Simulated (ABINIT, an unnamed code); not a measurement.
# InP (F-43m): G0W0 on several meshes in ABINIT

How does the mesh move the gap of InP (F-43m)?

Method: PBE and many-body steps on it, plane waves, in ABINIT 10.8.3.

The database entry behind the starting cell differs from later determinations by our own check (0.1 to 0.3 % short, probably kX units), so it need not match the best structure at ambient conditions.

## (1) Starting point

It takes space group F-43m (No. 216, cubic). Conventional cell: a = 5.861 Å, b = 5.861 Å, c = 5.861 Å, α = 90.00°, β = 90.00°, γ = 90.00°. Nearest to In lie 4 P at 2.54 Å. P has 4 In at 2.54 Å nearest. Farther neighbours are not listed.

The cell and positions come from the Crystallography Open Database and are kept as given unless a step says otherwise.

## (2) Empty states on the mesh, 6×6×6 mesh, 472 bands

This step: ABINIT 10.8.3; DFT, PBE, plane waves, norm-conserving pseudopotentials.

The sums over transitions need many empty states on a uniform mesh; this step solves for them.

Contents of run.abi:

```
acell 3*1.0 Angstrom
rprim 
  -0.000000000000 2.930500000000 2.930500000000
  2.930500000000 -0.000000000000 2.930500000000
  2.930500000000 2.930500000000 -0.000000000000
ntypat 2
znucl 49 15
natom 2
typat 1 2
xred 
  0.000000000000 0.000000000000 0.000000000000
  0.250000000000 0.250000000000 0.250000000000
pp_dirpath "pseudos"
pseudos "In.upf, P.upf"
ecut 33
ngkpt 6 6 6
nshiftk 1
shiftk 0 0 0
kptopt 1
chksymbreak 0
irdden 1
istwfk *1
nband 472
prtvol 0
optdriver 6
gwr_task "HDIAGO"
paral_kgb 0
occopt 1
indata_prefix "in"
outdata_prefix "out"
tmpdata_prefix "tmp"
```

On the command line:

```sh
$ OMP_NUM_THREADS=1 mpirun -n 4 abinit run.abi > log
```

Log:

```text
.Version 10.8.3 of ABINIT. v10.8.2 released Aug 2026.

 Symmetries : space group F-4 3 m (#216); Bravais cF (face-center cubic)
[... echo of the input left out ...]
== DATASET  1 ==================================================================
-   mpi_nproc: 4, omp_nthreads: 1 (-1 if OMP is not activated)

--- !DatasetInfo
iteration_state: {dtset: 1, }
dimensions: {natom: 2, nkpt: 16, mband: 472, nsppol: 1, nspinor: 1, nspden: 1, mpw: 3119, }
cutoff_energies: {ecut:  33.0, pawecutdg:  -1.0, }
[...]
Direct band gap semiconductor
 Fundamental gap:     0.709 (eV)
   VBM:     4.964 (eV) at k: [ 0.0000E+00,  0.0000E+00,  0.0000E+00]
   CBM:     5.673 (eV) at k: [ 0.0000E+00,  0.0000E+00,  0.0000E+00]
 Direct gap:         0.709 (eV) at k: [ 0.0000E+00,  0.0000E+00,  0.0000E+00]

== END DATASET(S) ==============================================================
================================================================================

 -outvars: echo values of variables after computation  --------
           etotal      0.0000000000E+00
            nband         472
             nkpt          16
          spgroup         216
 [... the other variables as echoed above ...]

 Calculation completed.
```

It took 1.8 min on 4 MPI ranks of Arm Neoverse V1, shared host; peak memory 2.4 GiB; 7.2 min of CPU time.

Numbers from this step:

```yaml
gap: 0.7091 eV
k_of_the_valence_top: 0, 0, 0
k_of_the_conduction_bottom: 0, 0, 0
least_direct_gap: 0.7091 eV
k_points_computed: 16
lowest_point_of_the_top_converged_band_above_the_valence_top: 236.3256 eV
```

On this mesh the gap is 0.709 eV.

The density comes from a self-consistent run that is not shown.

## (3) Screening, 6×6×6 mesh, 197 bands, screening to 212.2 eV

The RPA dielectric matrix is built and inverted for each q.

This step: RPA screening on PBE, plane waves, norm-conserving pseudopotentials.

run.abi: that of step 2 with these lines changed.

```diff
@@ -20,10 +20,11 @@
 chksymbreak 0
-irdden 1
 istwfk *1
-nband 472
-prtvol 0
-optdriver 6
-gwr_task "HDIAGO"
-paral_kgb 0
 occopt 1
+irdwfk 1
+optdriver 3
+nband 197
+ecuteps 7.8
+inclvkb 2
+awtr 1
+symchi 1
 indata_prefix "in"
```

Log:

```text
.Version 10.8.3 of ABINIT. v10.8.2 released Aug 2026.

 Symmetries : space group F-4 3 m (#216); Bravais cF (face-center cubic)
[... echo of the input left out ...]
== DATASET  1 ==================================================================
-   mpi_nproc: 4, omp_nthreads: 1 (-1 if OMP is not activated)

--- !DatasetInfo
iteration_state: {dtset: 1, }
dimensions: {natom: 2, nkpt: 16, mband: 197, nsppol: 1, nspinor: 1, nspden: 1, mpw: 3119, }
cutoff_energies: {ecut:  33.0, pawecutdg:  -1.0, }
electrons: {nelect:   2.60000000E+01, charge:   0.00000000E+00, occopt:   1.00000000E+00, tsmear:   1.00000000E-02, }

 SCREENING: Calculation of the susceptibility and dielectric matrices

 Based on a program developped by R.W. Godby, V. Olevano, G. Onida, and L. Reining.
 Incorporated in ABINIT by V. Olevano, G.-M. Rignanese, and M. Torrent.
.Using double precision arithmetic ; gwpc =  8

[... cell and pseudopotentials left out ...]
--------------------------------------------------------------------------------

 ==== K-mesh for the wavefunctions ====
 Number of points in the irreducible wedge :    16
[... list of points left out ...]
 Together with 24 symmetry operations and time-reversal symmetry
 yields   216 points in the full Brillouin Zone.

 ==== Q-mesh for the screening function ====
 Number of points in the irreducible wedge :    16
[... list of points left out ...]
 Together with 24 symmetry operations and time-reversal symmetry
 yields   216 points in the full Brillouin Zone.

 setmesh: FFT mesh size selected  =    30x   30x   30
          total number of points  =        27000

 vcoul_init : cutoff-mode = AUXILIARY_FUNCTION
 q-points for optical limit:   1
     1)      0.000010    0.000020    0.000030

- screening: taking advantage of time-reversal symmetry
- Maximum band index for partially occupied states nbvw = 13
- Remaining bands to be divided among processors   nbcw = 184
- Number of bands treated by each node ~46

 Number of electrons calculated from density =   26.0000; Expected =   26.0000
 average of density, n =  0.076546
 r_s =    1.4610
 omega_plasma =   26.6880 [eV]

 calculating chi0 at frequencies [eV] :
  1    0.000000E+00    0.000000E+00
  2    0.000000E+00    2.668802E+01

--------------------------------------------------------------------------------
  q-point number  1        q = ( 0.000000, 0.000000, 0.000000) [r.l.u.]
--------------------------------------------------------------------------------
[... chi0 elements left out ...]
 For q-point:  0.000010 0.000020 0.000030
  dielectric constant =  20.3378
  dielectric constant without local fields =  21.5732

  Average fulfillment of the sum rule on Im[epsilon] for q-point    1 :     79.49  [%]
[... wings left out ...]
  q-point number  2        q = ( 0.166667, 0.000000, 0.000000) [r.l.u.]
--------------------------------------------------------------------------------
[... chi0 elements left out ...]
  Average fulfillment of the sum rule on Im[epsilon] for q-point    2 :     90.91  [%]

 [... 14 further q-points ...]
```

Elapsed: 9.2 min, on 4 MPI ranks; peak memory 2.2 GiB.

This step gave:

* ε∞ with local fields, on this mesh, along the program's q direction: 20.34
* the same without local fields: 21.57
* plasma frequency: 26.69 eV
* plane waves in the screening matrix: 339

Local fields lower ε∞ by 6 %.

## (4) 6×6×6

The self-energy is evaluated for the states that the input lists, and the levels follow from it, in one-shot runs by the linearised quasiparticle equation.

This step: G0W0 on PBE, plane waves, norm-conserving pseudopotentials.

run.abi: that of step 3 with these lines changed.

```diff
@@ -23,8 +23,15 @@
 irdwfk 1
-optdriver 3
+optdriver 4
 nband 197
+gwcalctyp 0
+ecutsigx 33
+symsigma 1
+nkptgw 1
+kptgw 
+  0.0000000000 0.0000000000 0.0000000000
+bdgw 
+  11 17
 ecuteps 7.8
-inclvkb 2
-awtr 1
-symchi 1
+irdscr 1
+ppmodel 1
 indata_prefix "in"
```

Log:

```text
.Version 10.8.3 of ABINIT. v10.8.2 released Aug 2026.

 Symmetries : space group F-4 3 m (#216); Bravais cF (face-center cubic)
[... echo of the input left out ...]
== DATASET  1 ==================================================================
-   mpi_nproc: 4, omp_nthreads: 1 (-1 if OMP is not activated)

--- !DatasetInfo
iteration_state: {dtset: 1, }
dimensions: {natom: 2, nkpt: 16, mband: 197, nsppol: 1, nspinor: 1, nspden: 1, mpw: 3119, }
cutoff_energies: {ecut:  33.0, pawecutdg:  -1.0, }
electrons: {nelect:   2.60000000E+01, charge:   0.00000000E+00, occopt:   1.00000000E+00, tsmear:   1.00000000E-02, }

 SIGMA: Calculation of the GW corrections

 Based on a program developped by R.W. Godby, V. Olevano, G. Onida, and L. Reining.
 Incorporated in ABINIT by V. Olevano, G.-M. Rignanese, and M. Torrent.
.Using double precision arithmetic ; gwpc =  8

[... cell and pseudopotentials left out ...]
--------------------------------------------------------------------------------

 ==== K-mesh for the wavefunctions ====
 Number of points in the irreducible wedge :    16
[... list of points left out ...]
 Together with 24 symmetry operations and time-reversal symmetry
 yields   216 points in the full Brillouin Zone.

 ==== Q-mesh for screening function ====
 Number of points in the irreducible wedge :    16
[... list of points left out ...]
 Together with 24 symmetry operations and time-reversal symmetry
 yields   216 points in the full Brillouin Zone.

 vcoul_init : cutoff-mode = AUXILIARY_FUNCTION
 q-points for optical limit:   1
     1)      0.000010    0.000020    0.000030
 setmesh: FFT mesh size selected  =    45x   45x   45
          total number of points  =        91125

 Number of electrons calculated from density =   26.0000; Expected =   26.0000
 average of density, n =  0.076546
 r_s =    1.4610
 omega_plasma =   26.6880 [eV]

 === KS Band Gaps ===
  >>>> For spin  1
   Minimum direct gap =   0.7091 [eV], located at k-point      :   0.0000  0.0000  0.0000
   Fundamental gap    =   0.7091 [eV], Top of valence bands at :   0.0000  0.0000  0.0000
                                       Bottom of conduction at :   0.0000  0.0000  0.0000
 SIGMA fundamental parameters:
 PLASMON POLE MODEL  1
 number of plane-waves for SigmaX                 3119
 number of plane-waves for SigmaC and W            339
 number of plane-waves for wavefunctions          3119
 number of bands                                   197
 number of independent spin polarizations            1
 number of spinorial components                      1
 number of k-points in IBZ                          16
 number of q-points in IBZ                          16
 number of symmetry operations                      24
 number of k-points in BZ                          216
 number of q-points in BZ                          216
 number of frequencies for dSigma/dE                 9
 frequency step for dSigma/dE [eV]                0.25
 number of omega for Sigma on real axis              0
 max omega for Sigma on real axis  [eV]           0.00
 zcut for avoiding poles [eV]                     0.10

 EPSILON^-1 parameters (SCR file):
 dimension of the eps^-1 matrix on file            339
 dimension of the eps^-1 matrix used               339
 number of plane-waves for wavefunctions          3119
 number of bands                                   197
 number of q-points in IBZ                          16
 number of frequencies                               2
 number of real frequencies                          1
 number of imag frequencies                          1

 matrix elements of self-energy operator (all in [eV])

 Perturbative Calculation

--- !SelfEnergy_ee
iteration_state: {dtset: 1, }
kpoint     : [   0.000,    0.000,    0.000, ]
spin       : 1
KS_gap     :    0.709
QP_gap     :    1.392
Delta_QP_KS:    0.683
data: !SigmaeeData |
     Band     E0 <VxcDFT>   SigX SigC(E0)      Z dSigC/dE  Sig(E)    E-E0       E
       11   4.964 -12.907 -14.640   0.822   0.776  -0.289 -13.614  -0.707   4.257
       12   4.964 -12.907 -14.640   0.822   0.776  -0.289 -13.614  -0.707   4.257
       13   4.964 -12.907 -14.640   0.822   0.776  -0.289 -13.614  -0.707   4.257
       14   5.673 -11.734  -8.075  -3.690   0.792  -0.263 -11.759  -0.024   5.649
       15   9.052 -10.798  -6.406  -4.268   0.795  -0.258 -10.700   0.099   9.150
       16   9.052 -10.798  -6.406  -4.268   0.795  -0.258 -10.700   0.099   9.150
       17   9.052 -10.798  -6.406  -4.268   0.795  -0.258 -10.700   0.099   9.150

== END DATASET(S) ==============================================================
================================================================================

 -outvars: echo values of variables after computation  --------
           etotal      0.0000000000E+00
            nband         197
             nkpt          16
          spgroup         216
 [... the other variables as echoed above ...]

 Calculation completed.
```

The job ended after 34 s (4 MPI ranks; peak memory 2.2 GiB).

Numbers from this step:

```
G0W0 gap on the points computed              : 1.392 eV
starting gap on the mesh                     : 0.7091 eV
k of the valence top                         : 0, 0, 0
k of the conduction bottom                   : 0, 0, 0
Z at the valence top                         : 0.776
Z at the conduction bottom                   : 0.792
least direct G0W0 gap on the computed points : 1.392 eV
```

The gap on the mesh goes from 0.71 eV to 1.39 eV, a correction of +0.68 eV.

## (5) Empty states on the mesh, 4×4×4 mesh, 205 bands

This step: DFT, PBE, plane waves, norm-conserving pseudopotentials.

run.abi: that of step 4 with these lines changed.

```diff
@@ -15,3 +15,3 @@
 ecut 33
-ngkpt 6 6 6
+ngkpt 4 4 4
 nshiftk 1
@@ -20,18 +20,10 @@
 chksymbreak 0
+irdden 1
 istwfk *1
+nband 205
+prtvol 0
+optdriver 6
+gwr_task "HDIAGO"
+paral_kgb 0
 occopt 1
-irdwfk 1
-optdriver 4
-nband 197
-gwcalctyp 0
-ecutsigx 33
-symsigma 1
-nkptgw 1
-kptgw 
-  0.0000000000 0.0000000000 0.0000000000
-bdgw 
-  11 17
-ecuteps 7.8
-irdscr 1
-ppmodel 1
 indata_prefix "in"
```

Log:

```text
[banner, memory and clock lines left out]
.Version 10.8.3 of ABINIT. v10.8.2 released Aug 2026.

 Symmetries : space group F-4 3 m (#216); Bravais cF (face-center cubic)
[... echo of the input left out ...]
== DATASET  1 ==================================================================
-   mpi_nproc: 4, omp_nthreads: 1 (-1 if OMP is not activated)

--- !DatasetInfo
iteration_state: {dtset: 1, }
dimensions: {natom: 2, nkpt: 8, mband: 205, nsppol: 1, nspinor: 1, nspden: 1, mpw: 3119, }
cutoff_energies: {ecut:  33.0, pawecutdg:  -1.0, }
[...]
Integrated=    2.6000E+01

 === KS gaps after direct diagonalization ===
 Direct band gap semiconductor
 Fundamental gap:     0.709 (eV)
   VBM:     4.964 (eV) at k: [ 0.0000E+00,  0.0000E+00,  0.0000E+00]
   CBM:     5.673 (eV) at k: [ 0.0000E+00,  0.0000E+00,  0.0000E+00]
 Direct gap:         0.709 (eV) at k: [ 0.0000E+00,  0.0000E+00,  0.0000E+00]

== END DATASET(S) ==============================================================

 -outvars: echo values of variables after computation  --------
           etotal      0.0000000000E+00
            nband         205
             nkpt           8
          spgroup         216
 [... the other variables as echoed above ...]

 Calculation completed.
```

Elapsed: 52 s, on 4 MPI ranks; peak memory 2.3 GiB; 3.4 min of CPU time.

Numbers from this step:

```
gap                                                           : 0.7091 eV
k of the valence top                                          : 0, 0, 0
k of the conduction bottom                                    : 0, 0, 0
least direct gap                                              : 0.7091 eV
k points computed                                             : 8
lowest point of the top converged band, above the valence top : 124.0957 eV
```

On this mesh the gap is 0.709 eV.

(Continued in part 2 of 2.)

[Paths, hosts, dates, memory and timing lines, banners, echoed tables and standing remarks are left out of the program output.]

[Logs are printed without paths, hosts, clocks, repeated set-up lines and the standing remarks that a program may print on its own settings, such as how far it seeks lower states.]

[Runs of the session that timed out or met a known fault of the program may be left out.]

[Hosts, paths, dates, database ids (printed as entryN), source tags and the programs' standing remarks are cut or masked in the printed files.]

[G0W0 gaps are taken among the corrected bands and points alone; a level outside them can change the order at an edge.]

[Where the unnamed code stands beside ABINIT at settings called matched, ABINIT's density can come from a denser mesh and the files from another edition; pairs whose starting gaps differed by over 0.03 eV were left out, so agreement reads better than it is.]
